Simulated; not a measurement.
# HfSiO4 (Hafnon): the G0W0 gap against the k mesh

How dense a mesh does GW need for HfSiO4 (Hafnon), and how does the time grow?

Calculated with an electronic-structure code; G0W0 on PBE, plane waves, PAW; PAW set soft_1.

## 1. The structure

The structure is tetragonal, space group I4_1/amd (No. 141). Conventional cell: a = 6.572 Å, b = 6.572 Å, c = 5.963 Å, α = 90.00°, β = 90.00°, γ = 90.00°. Hf has 8 O at 2.11 to 2.26 Å nearest. Si has 4 O at 1.62 Å nearest. O has 1 Si at 1.62 Å and 2 Hf at 2.11 to 2.26 Å nearest. Farther neighbours and most contacts between anions are not listed.

As a file:

```cif
data_structure
_symmetry_space_group_name_H-M 'P 1'
_symmetry_Int_Tables_number 1
_cell_length_a 5.5217
_cell_length_b 5.5217
_cell_length_c 5.5217
_cell_angle_alpha 106.953
_cell_angle_beta 106.953
_cell_angle_gamma 114.635
_cell_volume 128.80
loop_
_atom_site_label
_atom_site_type_symbol
_atom_site_fract_x
_atom_site_fract_y
_atom_site_fract_z
_atom_site_occupancy
Hf1 Hf 0.75000 0.25000 0.50000 1
Hf2 Hf 0.00000 0.00000 0.00000 1
Si3 Si 0.25000 0.75000 0.50000 1
Si4 Si 0.50000 0.50000 0.00000 1
O5 O 0.13530 0.31980 0.81550 1
O6 O 0.06980 0.75430 0.68450 1
O7 O 0.50430 0.31980 0.18450 1
O8 O 0.06980 0.38530 0.31550 1
O9 O 0.61470 0.93020 0.68450 1
O10 O 0.68020 0.86470 0.18450 1
O11 O 0.24570 0.93020 0.31550 1
O12 O 0.68020 0.49570 0.81550 1
```

The cell and positions come from the Crystallography Open Database and are kept as given unless a step says otherwise. Spin-orbit coupling is left out unless a step names it.

## 2. The 2×2×2 mesh

G0W0 replaces the xc potential by the self-energy, built once from these orbitals. Only a window of levels is corrected, while the sums run over the empty bands that the input names. This step takes PAW set soft_1 files.

Input file input.yaml:

```yaml
crystal:
  lattice:
    - [-3.28625, 3.28625, 2.9816]
    - [3.28625, -3.28625, 2.9816]
    - [3.28625, 3.28625, -2.9816]
  atoms:
    - { symbol: Hf, position: [0.75, 0.25, 0.5] }
    - { symbol: Hf, position: [0.0, 0.0, 0.0] }
    - { symbol: Si, position: [0.25, 0.75, 0.5] }
    - { symbol: Si, position: [0.5, 0.5, 0.0] }
    - { symbol: O, position: [0.1353, 0.3198, 0.8155] }
    - { symbol: O, position: [0.0698, 0.7543, 0.6845] }
    - { symbol: O, position: [0.5043, 0.3198, 0.1845] }
    - { symbol: O, position: [0.0698, 0.3853, 0.3155] }
    - { symbol: O, position: [0.6147, 0.9302, 0.6845] }
    - { symbol: O, position: [0.6802, 0.8647, 0.1845] }
    - { symbol: O, position: [0.2457, 0.9302, 0.3155] }
    - { symbol: O, position: [0.6802, 0.4957, 0.8155] }
kpoints:
  mp_grid: { grid: [2, 2, 2] }
hamiltonian:
  xc: pbe
  pseudopotentials: { kind: paw, paw: { folder: soft_1 } }
scf:
  occupations: { method: fixed }
gw:
  n_empty_bands: 292
  ecut_chi: 100
  qp_bands: [v4, c4]
  qp_kpoints: band_edges
  screening: { model: contour_deformation }
```

Launch:

```
> dft run input.yaml --threads 3 --pin off --max-ram 92160MiB --backend cuda --events-out ev --progress --plain --runs-dir out --devices 1 --max-vram 13GiB
```

Numbers of over 12 decimals in the logs are rounded to 6 here.

Log:

```text
GPUs: using 1 of 1 available (devices: 1).
Engine: dft, x86_64-unknown-linux-gnu
Pseudopotentials: kind: paw
Pseudopotential: Hf, paw, valence charge 26, recommended cutoff 420 eV (normal), soft_1/Hf.paw
Pseudopotential: Si, paw, valence charge 4, recommended cutoff 420 eV (normal), soft_1/Si.paw
Pseudopotential: O, paw, valence charge 6, recommended cutoff 420 eV (normal), soft_1/O.paw
Functional definition: PBE
  parameter kappa = 0.804
  parameter beta = 0.066725
  exchange = pbe_x(kappa = kappa, mu = beta*pi^2/3)
  correlation = pbe_c(beta = beta)
concurrent solve slots: 2 of 3 are kept, ahead of what memory takes: no pass of the eigensolver takes more rounds on 2
device memory: the entry about to start is reckoned to put 2.3 GiB on a device that reports 61.8 GiB free (of which the cap on the GPU budget leaves the run 13.0 GiB)
GPU FFT provider: cuFFT
GPU libraries: cuBLAS 13.8.2, cuFFT 12.4.0, cuSOLVER 12.3.4
Crystal: 12 atoms, lattice volume = 128.798 Å³
Basis set: ecut = 420 eV, 2513 PW (Γ)
Bands: 66, of which v1, the nominal top of the filled ones, is band 54 counted from 1 (53 counted from 0)
Symmetry: 16 space group operations
Space group: I41/amd (ITA 141), of the structure as read, at distance tolerance 5.1e-5 Å
k-points: 4 of 8
Non-local potential: Hf, projectors of the file, l = 0: 3, l = 1: 2, l = 2: 2, l = 3: 3
Non-local potential: Si, projectors of the file, l = 0: 2, l = 1: 2, l = 2: 1
Non-local potential: O, projectors of the file, l = 0: 2, l = 1: 2, l = 2: 1
PAW form: soft (Blöchl's): semilocal exchange-correlation on the pseudo side does not see the compensation charge
PAW one-centre angular grid: Hf, 590 points (default); XC on 64 Gauss nodes
PAW one-centre angular grid: Si, 110 points (default); XC on 64 Gauss nodes
PAW one-centre angular grid: O, 110 points (default); XC on 64 Gauss nodes
Initial density: superposition of atomic densities (chi_scale 0.1, normalization cell, long waves kept (reshape's long-wave potential 0.03 eV rms))
Initial wavefunctions: pseudopotential atomic-orbital guess
GPU buffer pool allocated for 64000 grid points (all kernels)
GPU transforms: local potential and band sums: pruned to the plane-wave sphere, on 40×40×40
Functional: x = pbe(κ = 0.804, μ = 0.219515), c = pbe(β = 0.066725)
SCF iter   1: F=—  HF=-37280.905641 eV  |F-HF|=—  |Δ(HF+E_count)|=         —  Δρ=1.12e-1  dr2=2.33e1  ethr=3.10e-3  ⟨swp⟩=5.0  Hψ=892  notcnv=0  defer=37
preconditioner: auto → Resta (q_TF=auto, 2.649 Å⁻¹)  ε∞=4.8  [insulator: Δε(μ)=3.513 eV  Ē_g=16.016 eV  n_scr=42 (ndim 8)  ℏωp=31.4 eV  f_vac=0.000  ε∞_Penn≈4.8]
SCF iter   2: F=—  HF=-37274.895479 eV  |F-HF|=—  |Δ(HF+E_count)|=    6.01e0  Δρ=5.11e-2  dr2=4.51e0  ethr=3.10e-3  ⟨swp⟩=3.0  Hψ=555  notcnv=0  defer=38
SCF iter   3: F=—  HF=-37273.656102 eV  |F-HF|=—  |Δ(HF+E_count)|=    1.24e0  Δρ=2.45e-2  dr2=6.91e-1  ethr=3.10e-3  ⟨swp⟩=2.5  Hψ=443  notcnv=0  defer=36
SCF iter   4: F=—  HF=-37273.277108 eV  |F-HF|=—  |Δ(HF+E_count)|=   3.79e-1  Δρ=1.07e-2  dr2=9.87e-2  ethr=6.40e-4  ⟨swp⟩=2.8  Hψ=493  notcnv=0  defer=38
SCF iter   5: F=—  HF=-37273.336047 eV  |F-HF|=—  |Δ(HF+E_count)|=   5.89e-2  Δρ=2.40e-3  dr2=8.40e-3  ethr=9.14e-5  ⟨swp⟩=2.0  Hψ=512  notcnv=0  defer=40
SCF iter   6: F=—  HF=-37273.338036 eV  |F-HF|=—  |Δ(HF+E_count)|=   1.99e-3  Δρ=1.68e-3  dr2=2.19e-3  ethr=7.78e-6  ⟨swp⟩=2.0  Hψ=432  notcnv=0  defer=40
SCF iter   7: F=—  HF=-37273.337695 eV  |F-HF|=—  |Δ(HF+E_count)|=   3.41e-4  Δρ=5.95e-4  dr2=4.68e-4  ethr=2.03e-6  ⟨swp⟩=2.0  Hψ=464  notcnv=0  defer=40
SCF iter   8: F=—  HF=-37273.338192 eV  |F-HF|=—  |Δ(HF+E_count)|=   4.97e-4  Δρ=9.92e-5  dr2=1.28e-5  ethr=4.34e-7  ⟨swp⟩=2.0  Hψ=460  notcnv=0  defer=35
SCF iter   9: F=—  HF=-37273.338207 eV  |F-HF|=—  |Δ(HF+E_count)|=   1.42e-5  Δρ=3.24e-5  dr2=1.39e-6  ethr=1.18e-8  ⟨swp⟩=2.0  Hψ=467  notcnv=0  defer=24
[...]
NSCF: frozen V_eff on 4 k-points
[...]
concurrent solve slots: 2 of 3 are kept, ahead of what memory takes: no pass of the eigensolver takes more rounds on 2
device memory: the entry about to start is reckoned to put 2.9 GiB on a device that reports 64.9 GiB free (of which the cap on the GPU budget leaves the run 13.0 GiB)
NSCF: frozen V_eff on 4 k-points
G₀W₀ screening: q 1/4
[... further progress lines ...]
device memory: the entry about to start is reckoned to put 1.0 GiB on a device that reports 61.4 GiB free (of which the cap on the GPU budget leaves the run 13.0 GiB)
NSCF: frozen V_eff on 1 k-points
device memory: the entry about to start is reckoned to put 1.0 GiB on a device that reports 63.3 GiB free (of which the cap on the GPU budget leaves the run 13.0 GiB)
NSCF: frozen V_eff on 1 k-points
SCF converged after 10 iterations
Free energy (F): -37273.338207 eV
Harris-Foulkes:  -37273.338207 eV  (|F-HF|=9.81e-9)
Internal energy: -37273.338207 eV  (E = F + TS)
E sigma→0 (E₀):  -37273.338207 eV
Fermi energy:    9.447981 eV
--- Per-component energies (eV) ---
  E_band       = -274.416460
  E_kinetic    = 2265.784846
  E_local      = -18426.500889  (includes V_loc(G=0)·N_el)
  E_nonlocal   = 593.369253
  E_hartree    = 8558.231320
  E_xc         = -1223.075860
  E_vxc        = -1342.045932  (∫ρ·V_xc dr)
  E_paw        = -17729.741760  (= ΣΔE_a)
  E_vpaw       = -481.484217  (= ΣTr[D̂ρ^β])
  E_aug_tail   = 0.006532  (compensation charges beyond the density's cutoff)
  E_ewald      = -11311.411650
  E_smearing   = -0.000000  (= −TS)
  E_closure    = -0.000000  (closes the sum)
  Σ components = -37273.338207   (vs F -37273.338207, Δ=0.00e0)
--- Band table (eV) ---
  k-point 0: bands = [... 50 lower, 8.8864, 8.8864, 8.9022, 9.4480, 15.2871, 15.5592, 15.7036, 15.7415, ... 8 higher]
  k-point 1: bands = [... 50 lower, 8.5393, 8.5393, 8.8629, 8.8629, 14.9136, 14.9136, 16.0280, 16.0280, ... 8 higher]
  k-point 2: bands = [... 50 lower, 8.5189, 8.6281, 9.1884, 9.2624, 15.1682, 15.3194, 16.0806, 16.2558, ... 8 higher]
  k-point 3: bands = [... 50 lower, 8.3669, 8.3669, 8.5864, 8.5864, 15.7485, 15.7485, 16.1386, 16.1386, ... 8 higher]
--- G₀W₀: contour deformation, 6 samples at zero and on the imaginary axis and 1 off it, 8 q-points, 292 empty bands' worth ---
  eigenvalues of the whole cell's RPA ε∞ on this k-mesh (on a slab, of 1 + 4πα/V) = 3.7866, 3.7866, 4.0164; static W/v taken at q = 0 is 0.258890
  bands read: the sum over 346 bands ends inside a degenerate multiplet in 1 slot, whose members it reads at an even weight; the widest, k=0: bands 346 to 347 (counted from 1) at 1/2 each
  gw.qp_kpoints: band_edges: 4 of 4 stored k-points solved, in 1 pass; an edge of the gap read off the rows below is read off those points alone
    ik  band        ε_KS         Σx   Σc(E_QP)       V_xc       Z   E_QP_lin       E_QP  E_QP is
     0    51      8.8864   -27.0737     4.7230   -21.5032  0.7846     8.0319     8.0390  root
     0    52      8.8864   -27.0737     4.7230   -21.5032  0.7846     8.0319     8.0390  root
     0    53      8.9022   -26.4395     4.9784   -20.5249  0.7755     7.9561     7.9660  root
     0    54      9.4480   -26.6973     4.8995   -20.9480  0.7782     8.5905     8.5981  root
     0    55     15.2871   -11.8562    -5.0356   -18.1552  0.8132    16.5670    16.5504  root
     0    56     15.5592   -12.1604    -4.7345   -18.1753  0.8112    16.8562    16.8396  root
     0    57     15.7036    -9.1499    -4.2539   -14.3312  0.8368    16.6371    16.6310  root
     0    58     15.7415   -12.5503    -4.8317   -18.6888  0.8190    17.0642    17.0482  root
     1    51      8.5393   -26.0596     4.8373   -20.2571  0.7778     7.5636     7.5741  root
     1    52      8.5393   -26.0596     4.8373   -20.2571  0.7778     7.5636     7.5741  root
     1    53      8.8629   -26.3018     4.8875   -20.4688  0.7775     7.9075     7.9174  root
     1    54      8.8629   -26.3018     4.8875   -20.4688  0.7775     7.9075     7.9174  root
     1    55     14.9136   -10.9067    -4.7043   -16.7514  0.8219    16.0657    16.0539  root
     1    56     14.9136   -10.9067    -4.7043   -16.7514  0.8219    16.0657    16.0539  root
[...]
3    54      8.5864   -26.8932     4.7146   -21.2878  0.7852     7.6877     7.6957  root
     3    55     15.7485   -13.1249    -4.6907   -19.1597  0.8062    17.1116    17.0926  root
     3    56     15.7485   -13.1249    -4.6907   -19.1597  0.8062    17.1116    17.0926  root
     3    57     16.1386   -12.3192    -4.6606   -18.3144  0.8245    17.4885    17.4732  root
     3    58     16.1386   -12.3192    -4.6606   -18.3144  0.8245    17.4885    17.4732  root
```

The job ended after 13 s (1 × NVIDIA H100 80GB HBM3 (shared by 6 runs) with 3 threads of AMD EPYC 7R13 (Zen 3), shared host; peak memory 1.2 GiB).

This step gave:

```
bands summed                                 : 346
RPA ε∞ on this mesh (eigenvalues)            : 3.787, 3.787, 4.016
plane waves in the screening matrix          : 297
q-points in the mesh                         : 8
G0W0 gap on the mesh                         : 7.456 eV
k of the valence top                         : 0, 0, 0
k of the conduction bottom                   : 0, 0, -0.5
starting gap on the mesh                     : 5.466 eV
Z at the valence top                         : 0.7782
Z at the conduction bottom                   : 0.8219
least direct G0W0 gap on the computed points : 7.949 eV
```

The gap on the mesh goes from 5.47 eV to 7.46 eV, a correction of +1.99 eV. Between the two edge states, bare exchange in place of the xc potential would open the gap by 11.59 eV, and correlation takes back 9.60 eV.

## 3. The 4×4×4 mesh

A second mesh at equal bands and cutoff isolates the sampling error.

input.yaml, as its differences from that of step 2:

```diff
@@ -19,3 +19,3 @@
 kpoints:
-  mp_grid: { grid: [2, 2, 2] }
+  mp_grid: { grid: [4, 4, 4] }
 hamiltonian:
```

Log:

```text
GPUs: using 1 of 1 available (devices: 1).
[...]
GPU FFT provider: cuFFT
GPU libraries: cuBLAS 13.8.2, cuFFT 12.4.0, cuSOLVER 12.3.4
Crystal: 12 atoms, lattice volume = 128.798 Å³
Basis set: ecut = 420 eV, 2513 PW (Γ)
Bands: 66, of which v1, the nominal top of the filled ones, is band 54 counted from 1 (53 counted from 0)
[... 1 set-up line as in the run before ...]
[...]
k-points: 13 of 64
[...]
GPU buffer pool allocated for 64000 grid points (all kernels)
[...]
SCF iter   1: F=—  HF=-37280.946679 eV  |F-HF|=—  |Δ(HF+E_count)|=         —  Δρ=1.11e-1  dr2=2.33e1  ethr=3.10e-3  ⟨swp⟩=5.0  Hψ=3021  notcnv=0  defer=119
[...]
SCF iter  10: F=-37273.374948 eV  HF=-37273.374948 eV  |F-HF|=8.11e-9  |Δ(HF+E_count)|=   5.87e-8  Δρ=3.50e-6  dr2=1.76e-8  ethr=9.26e-11  ⟨swp⟩=10.5  Hψ=4191  notcnv=0
SCF 1 converged in 10 iterations: F = -37273.374948 eV  dr2 = 1.76e-8
[...]
0    51      8.8815   -26.9861     4.6416   -21.5041  0.7864     8.0343     8.0411  root
     0    52      8.8815   -26.9861     4.6416   -21.5041  0.7864     8.0343     8.0411  root
     0    53      8.8968   -26.3592     4.9014   -20.5255  0.7769     7.9549     7.9646  root
     0    54      9.4424   -26.6162     4.8235   -20.9482  0.7797     8.5906     8.5979  root
     0    55     15.2888   -11.9095    -4.9771   -18.1549  0.8144    16.5737    16.5572  root
     0    56     15.5598   -12.2088    -4.6780   -18.1749  0.8124    16.8646    16.8479  root
     0    57     15.7007    -9.2791    -4.1234   -14.3323  0.8405    16.6362    16.6305  root
     0    58     15.7424   -12.6111    -4.7626   -18.6868  0.8207    17.0712    17.0554  root
[...]
11    55     15.3171   -11.9958    -4.6026   -17.8378  0.8164    16.5709    16.5565  root
    11    56     15.3171   -11.9958    -4.6026   -17.8378  0.8164    16.5709    16.5565  root
    11    57     16.1319   -12.3724    -4.8516   -18.5535  0.8189    17.4783    17.4615  root
    11    58     16.1319   -12.3724    -4.8516   -18.5535  0.8189    17.4783    17.4615  root
[key lines of the parts left out:]
SCF converged after 10 iterations
Free energy (F): -37273.374948 eV
Fermi energy:    9.442400 eV
```

It took 31 s on 1 × NVIDIA H100 80GB HBM3 (shared by 6 runs) with 3 threads; peak memory 1.5 GiB.

This step gave:

* bands summed: 346
* RPA ε∞ on this mesh (eigenvalues): 3.723, 3.723, 3.942
* plane waves in the screening matrix: 297
* q-points in the mesh: 64
* G0W0 gap on the mesh: 7.462 eV
* k of the valence top: 0, 0, 0
* k of the conduction bottom: 0, 0, -0.5
* starting gap on the mesh: 5.472 eV
* Z at the valence top: 0.7797
* Z at the conduction bottom: 0.8239
* least direct G0W0 gap on the computed points: 7.958 eV

Against the run with 2×2×2 mesh, 292 empty bands, screening to 100 eV, PAW set soft_1 files, the gap moves by +0.006 eV.

## 4. The 6×6×6 mesh

input.yaml, as its differences from that of step 3:

```diff
@@ -19,3 +19,3 @@
 kpoints:
-  mp_grid: { grid: [4, 4, 4] }
+  mp_grid: { grid: [6, 6, 6] }
 hamiltonian:
```

Log:

```text
GPUs: using 1 of 1 available (devices: 1).
[...]
GPU FFT provider: cuFFT
GPU libraries: cuBLAS 13.8.2, cuFFT 12.4.0, cuSOLVER 12.3.4
Crystal: 12 atoms, lattice volume = 128.798 Å³
Basis set: ecut = 420 eV, 2513 PW (Γ)
Bands: 66, of which v1, the nominal top of the filled ones, is band 54 counted from 1 (53 counted from 0)
[... 1 set-up line as in the run before ...]
[...]
k-points: 30 of 216
[...]
0    58     15.7424   -12.6173    -4.7564   -18.6868  0.8209    17.0711    17.0554  root
[...]
29    55     15.7490   -13.1411    -4.6627   -19.1576  0.8068    17.1220    17.1026  root
    29    56     15.7490   -13.1411    -4.6627   -19.1576  0.8068    17.1220    17.1026  root
    29    57     16.1382   -12.4056    -4.5667   -18.3118  0.8270    17.4925    17.4777  root
    29    58     16.1382   -12.4056    -4.5667   -18.3118  0.8270    17.4925    17.4777  root
[key lines of the parts left out:]
SCF converged after 10 iterations
Free energy (F): -37273.374915 eV
Fermi energy:    9.442387 eV
```

It took 4.2 min on 1 × NVIDIA H100 80GB HBM3 (shared by 6 runs) with 3 threads; peak memory 2.2 GiB.

This step gave:

* bands summed: 346
* RPA ε∞ on this mesh (eigenvalues): 3.723, 3.723, 3.942
* plane waves in the screening matrix: 297
* G0W0 gap on the mesh: 7.462 eV
* k of the valence top: 0, 0, 0
* k of the conduction bottom: 0, 0, -0.5
* starting gap on the mesh: 5.467 eV
* least direct G0W0 gap on the computed points: 7.907 eV

Against the run with 4×4×4 mesh, 292 empty bands, screening to 100 eV, PAW set soft_1 files, the gap moves by −0.0001 eV.

## 5. The meshes together

Times are wall times on 1 × NVIDIA H100 80GB HBM3 (shared by 6 runs) with 3 threads of AMD EPYC 7R13 (Zen 3), shared host, good to a factor of about two.

```tsv
mesh	points	irreducible	start (eV)	G0W0 (eV)	shift (eV)	RPA ε∞ (mean)	time
2×2×2	8	4	5.466	7.456	+1.990	3.86	13 s
4×4×4	64	13	5.472	7.462	+1.990	3.80	31 s
6×6×6	216	30	5.467	7.462	+1.995	3.80	4.2 min
```

## 6. What came out

| Quantity | Value |
| --- | --- |
| 2×2×2 | 7.456 eV (shift +1.990) |
| 4×4×4 | 7.462 eV (shift +1.990) |
| 6×6×6 | 7.462 eV (shift +1.995) |
| settings | PBE start, 292 empty bands, 100 eV |

In words: The shift is +1.99 eV on 2×2×2 and +1.99 eV on 6×6×6; the last step moves it by +0.005 eV. The RPA ε∞ (mean) ranges from 3.80 to 3.86 and ends at 3.80. From 8 to 216 points the time grows 20-fold. Bands and cutoff are modest here, so the values stand off the basis limit. The many-body steps are scalar-relativistic: spin-orbit coupling is not in them.

[Paths, hosts, dates, memory and timing lines, banners, echoed tables and standing remarks are left out of the program output.]

[Logs are printed without paths, hosts, clocks, repeated set-up lines and the standing remarks that a program may print on its own settings, such as how far it seeks lower states.]

[Runs of the session that timed out or met a known fault of the program may be left out.]

[Cells called generated may have been cut or substituted from an entry of the Crystallography Open Database or the Materials Project.]

[Hosts, paths, dates, database ids (printed as entryN), source tags and the programs' standing remarks are cut or masked in the printed files.]
